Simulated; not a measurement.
# Angle-resolved view of monolayer ZrHBr, part 3 of 3

Wanted: the bands by layer, the work function or ionisation potential, and valence spectra of monolayer ZrHBr.

DFT, LDA, plane-wave PAW, default files, scalar-relativistic.

So far, work function, upper face (eV): step 3 (relaxation) 3.75.

### Step 4. Layer-resolved bands, DOS and potential (continued)

Shapes are the site's partial DOS without matrix elements, which overweights lines from ligand s bands. Table of intensity by emission energy less the core level's binding energy, zero at the Fermi level; read off at these points; values in % of the unpolarised maximum:

```tsv
emission energy less the core level's binding energy (eV)	Br K-beta valence	Br K-beta valence, E along x	Br K-beta valence, E along y	Br K-beta valence, E along z	Br L3-N1	Zr L-beta2
-29.0	0.853	0.787	0.787	0.984	0.392	0.706
-28.0	1.28	1.16	1.16	1.52	0.927	1.60
-27.0	1.25	1.16	1.16	1.42	0.755	1.47
-26.0	0.921	0.881	0.881	1.00	0.541	0.744
-25.0	0.800	0.779	0.779	0.841	0.606	0.582
-24.0	0.793	0.781	0.781	0.818	0.762	0.575
-23.0	0.840	0.832	0.832	0.855	1.02	0.627
-22.0	0.920	0.916	0.916	0.928	1.46	0.728
-21.0	1.03	1.03	1.03	1.03	2.26	0.900
-20.0	1.18	1.19	1.19	1.17	4.00	1.22
-19.0	1.39	1.41	1.41	1.35	8.93	1.97
-18.0	1.70	1.76	1.76	1.59	32.3	4.44
-17.0	2.07	2.15	2.15	1.90	99.3	9.71
-16.0	2.31	2.35	2.35	2.22	34.7	5.61
-15.0	2.67	2.68	2.68	2.65	9.35	2.79
-14.0	3.27	3.26	3.26	3.29	4.15	2.26
-13.0	4.17	4.14	4.14	4.22	2.35	2.36
-12.0	5.55	5.50	5.50	5.63	1.53	2.84
-11.0	7.79	7.71	7.71	7.93	1.11	3.75
-10.0	11.8	11.6	11.6	12.1	0.908	5.54
-9.0	19.8	19.5	19.5	20.3	1.00	9.68
-8.0	36.8	36.8	36.8	36.9	1.71	21.9
-7.0	65.4	65.8	65.8	64.7	1.96	45.4
-6.0	89.2	87.1	87.1	93.5	2.32	56.6
-5.0	99.9	96.4	96.4	107	2.28	64.1
-4.8	99.6	96.8	96.8	105	2.17	65.0
-4.0	82.8	85.0	85.0	78.2	1.11	52.6
-3.0	46.2	48.7	48.7	41.2	0.501	39.8
-2.0	25.5	25.6	25.6	25.2	0.519	72.2
-1.0	16.2	15.6	15.6	17.5	0.380	99.7
0.0	10.6	10.2	10.2	11.5	0.233	66.5
1.0	7.05	6.83	6.83	7.42	0.166	24.3
```

Window up to 2.2 eV. Shell moments, by row:

```tsv
element	shell	occupied states an atom	centre of occupied part (eV)	rms width of occupied part (eV)	centre up to the window's top (eV)	rms width up to the window's top (eV)
Br	4s	1.819	-16.54	2.519	-16.13	3.69
Br	4p	5.166	-5.387	2.188	-4.98	2.66
Zr	5s	0.5452	-8.7	6.191	-8.067	6.485
Zr	4p	5.869	-27.54	0.1936	-27.54	0.1936
Zr	5p*	0.2436	-5.209	4.38	-2.119	4.664
Zr	4d	3.247	-3.772	4.019	-1.44	3.896
H	1s	1.121	-6.966	4.692	-6.608	4.911
```

Broadened DOS, unweighted empty DOS against E, zero at the Fermi level; read off at these points:

E (eV), broadened DOS, unweighted empty DOS (states/eV/cell) and a bar:
```
    -0.93       0.00 
    -0.82       0.00 
    -0.72       0.00 
    -0.53       0.02 
    -0.42       0.05 #
    -0.33       0.14 #
    -0.23       0.32 ###
    -0.12       0.62 ######
    -0.03       1.04 ##########
     0.07       1.54 ##############
     0.17       2.08 ###################
     0.28       2.59 ########################
     0.38       3.00 ############################
     0.47       3.23 ##############################
     0.57       3.23 ##############################
     0.78       2.69 #########################
     0.88       2.34 ######################
     0.97       2.06 ###################
     1.07       1.90 ##################
     1.18       1.83 #################
     1.38       2.00 ###################
     1.48       2.26 #####################
     1.57       2.63 ########################
```

Recipe: projected DOS times atomic cross section and asymmetry factor (linear light, 0° from the polarisation), occupied states only, Fermi edge at 300 K, a Lorentzian width of 0.1 eV growing by 0 eV per eV of binding energy, and a resolution of 0.35 eV. Each atom is damped by exp[−depth/(λ cos θ)], θ = 0° from the normal, λ from the universal curve. Curves are cut 10 eV under the photon energy, above any shell that the free atom's threshold puts out of reach, or at the lower edge of the window: 29.8 eV at 150 eV, 29.8 eV at 600 eV, 29.8 eV at 1486.7 eV and 29.8 eV at 9251.7 eV. A star in tables and legends marks shells that hold the states left over by the projection (0.7 % of the filled ones), a stand-in for orbitals that the files don't project on. Matrix elements of the solid and inelastic losses aren't modelled, nor non-dipole terms, which matter above 3 keV.

How the area divides among the shells (%):

```tsv
shell	150 eV	600 eV	1486.7 eV	9251.7 eV
Br 4s	20.6	9.8	11.5	29.8
Br 4p	21.1	20.5	19.8	12.9
Zr 5s	1.1	0.5	0.6	1.8
Zr 4p	39.3	55.1	61.3	54.6
Zr 4d	16.4	13.9	6.7	0.8
```

Cross sections used, in Mb an electron:

```tsv
shell	150 eV	600 eV	1486.7 eV	9251.7 eV
Br 4s	0.046	0.0060	0.0013	2.9e-5
Br 4p	0.026	0.0050	8.7e-4	6.5e-6
Zr 5s	0.0092	0.0011	2.2e-4	5.6e-6
Zr 4p	0.056	0.012	0.0024	2.3e-5
Zr 4d	0.047	0.0064	5.6e-4	8.7e-7
```

Regions along c: top from 12.1 to 18.3 Å, middle from 9.9 to 11.9 Å. The top region's edge passes close to a layer, so the weights are only a guide.

States with weight above 0.08 nearest the zero at K of the zone, within the window kept, -7.9 to 2.5 eV (levels that the program groups as degenerate share a row):

```tsv
E (eV)	weight, total	weight, top	weight, middle
-6.55	2.00	0.59	0.75
-6.41	1.00	0.48	0.03
-6.35	1.00	0.49	0.02
-5.80	2.00	0.87	0.22
-4.80	2.00	0.70	0.57
-1.88	1.00	0.17	0.59
0.34	1.00	0.38	0.16
0.57	1.00	0.36	0.23
2.20	2.00	0.70	0.49
2.24	1.00	0.33	0.28
```

States with weight above 0.08 nearest the zero at Γ of the zone, within the window kept, -7.9 to 2.5 eV (levels that the program groups as degenerate share a row):

```tsv
E (eV)	weight, total	weight, top	weight, middle
-7.16	1.00	0.36	0.23
-4.97	1.00	0.37	0.25
-4.06	1.00	0.30	0.35
-3.64	2.00	0.96	0.06
-3.59	2.00	0.97	0.04
-0.77	1.00	0.35	0.26
-0.01	2.00	0.60	0.65
0.51	2.00	0.70	0.42
2.12	2.00	0.67	0.53
2.23	2.00	0.62	0.64
```

States with weight above 0.08 nearest the zero at M of the zone, within the window kept, -7.9 to 2.5 eV (levels that the program groups as degenerate share a row):

```tsv
E (eV)	weight, total	weight, top	weight, middle
-6.26	1.00	0.36	0.25
-6.23	1.00	0.28	0.38
-5.03	1.00	0.30	0.38
-4.75	1.00	0.36	0.27
-4.42	1.00	0.48	0.04
-4.35	1.00	0.48	0.02
-1.72	1.00	0.26	0.42
-0.82	1.00	0.37	0.19
0.85	1.00	0.22	0.52
2.02	1.00	0.36	0.25
```

The largest force component on a free atom is 0.113 eV/Å. The relaxation held a dispersion term that this run leaves out, so the two needn't agree; the term doesn't enter the levels. At the Fermi level the DOS is 2.00 states/eV a cell, and on the broadened curves Zr 4d holds 92 % of the total there.

### Step 5. Outcome

| Quantity | Value |
| --- | --- |
| work function | 3.75 eV |

What this shows: The Fermi level of monolayer ZrHBr lies 3.75 eV below the vacuum. At 1486.7 eV the valence spectrum has its highest listed peaks within 13 eV at 0.8 eV (Zr 4d), 1.7 eV (Zr 4d), 4.6 eV (Br 4p) and 6.4 eV (Br 4p), and the deeper Zr 4p line at 27.6 eV is higher still (without the spin–orbit splitting that a measurement shows). The shell named is the one with most of the intensity, cross sections included, not always the one with most states there. In the main run, from 1486.7 eV towards hard X-rays the Br 4s share grows by 18 points, as its cross section falls more slowly with photon energy than those of the shells it gains on. The structure comes from a computed Materials Project entry, not from a measurement. The in-plane lattice is the parent's, not this functional's own. Small or evenly spaced maxima in the DOS and spectra can be ripples of the k-mesh.

Wall times in the study that this comes from, which may hold more runs than are used here (ZrHBr, 6 atoms, cutoff 420 eV), all on 2 threads of Arm Neoverse V2, shared host:

| run | level | k-mesh | dense mesh | wall time |
| --- | --- | --- | --- | --- |
| SCF, fields at the nuclei and DOS | LDA | 12×12×4 | 18×18×6 | 17 s |
| relaxation of atoms | LDA+D3(BJ) | 12×12×1 | – | 9.7 s |
| SCF, states at listed k-points, fields at the nuclei and DOS | LDA | 12×12×1 | – | 9.9 s |

[Logs are printed without paths, hosts, clocks, repeated set-up lines and the standing remarks that a program may print on its own settings, such as how far it seeks lower states.]

[Hosts, paths, dates, database ids (printed as entryN), source tags and the programs' standing remarks are cut or masked in the printed files.]

[Maps of the electrostatic potential energy from the program leave out the sawtooth potential of an applied field or a dipole correction, so their vacuum need not be flat; work functions include it.]
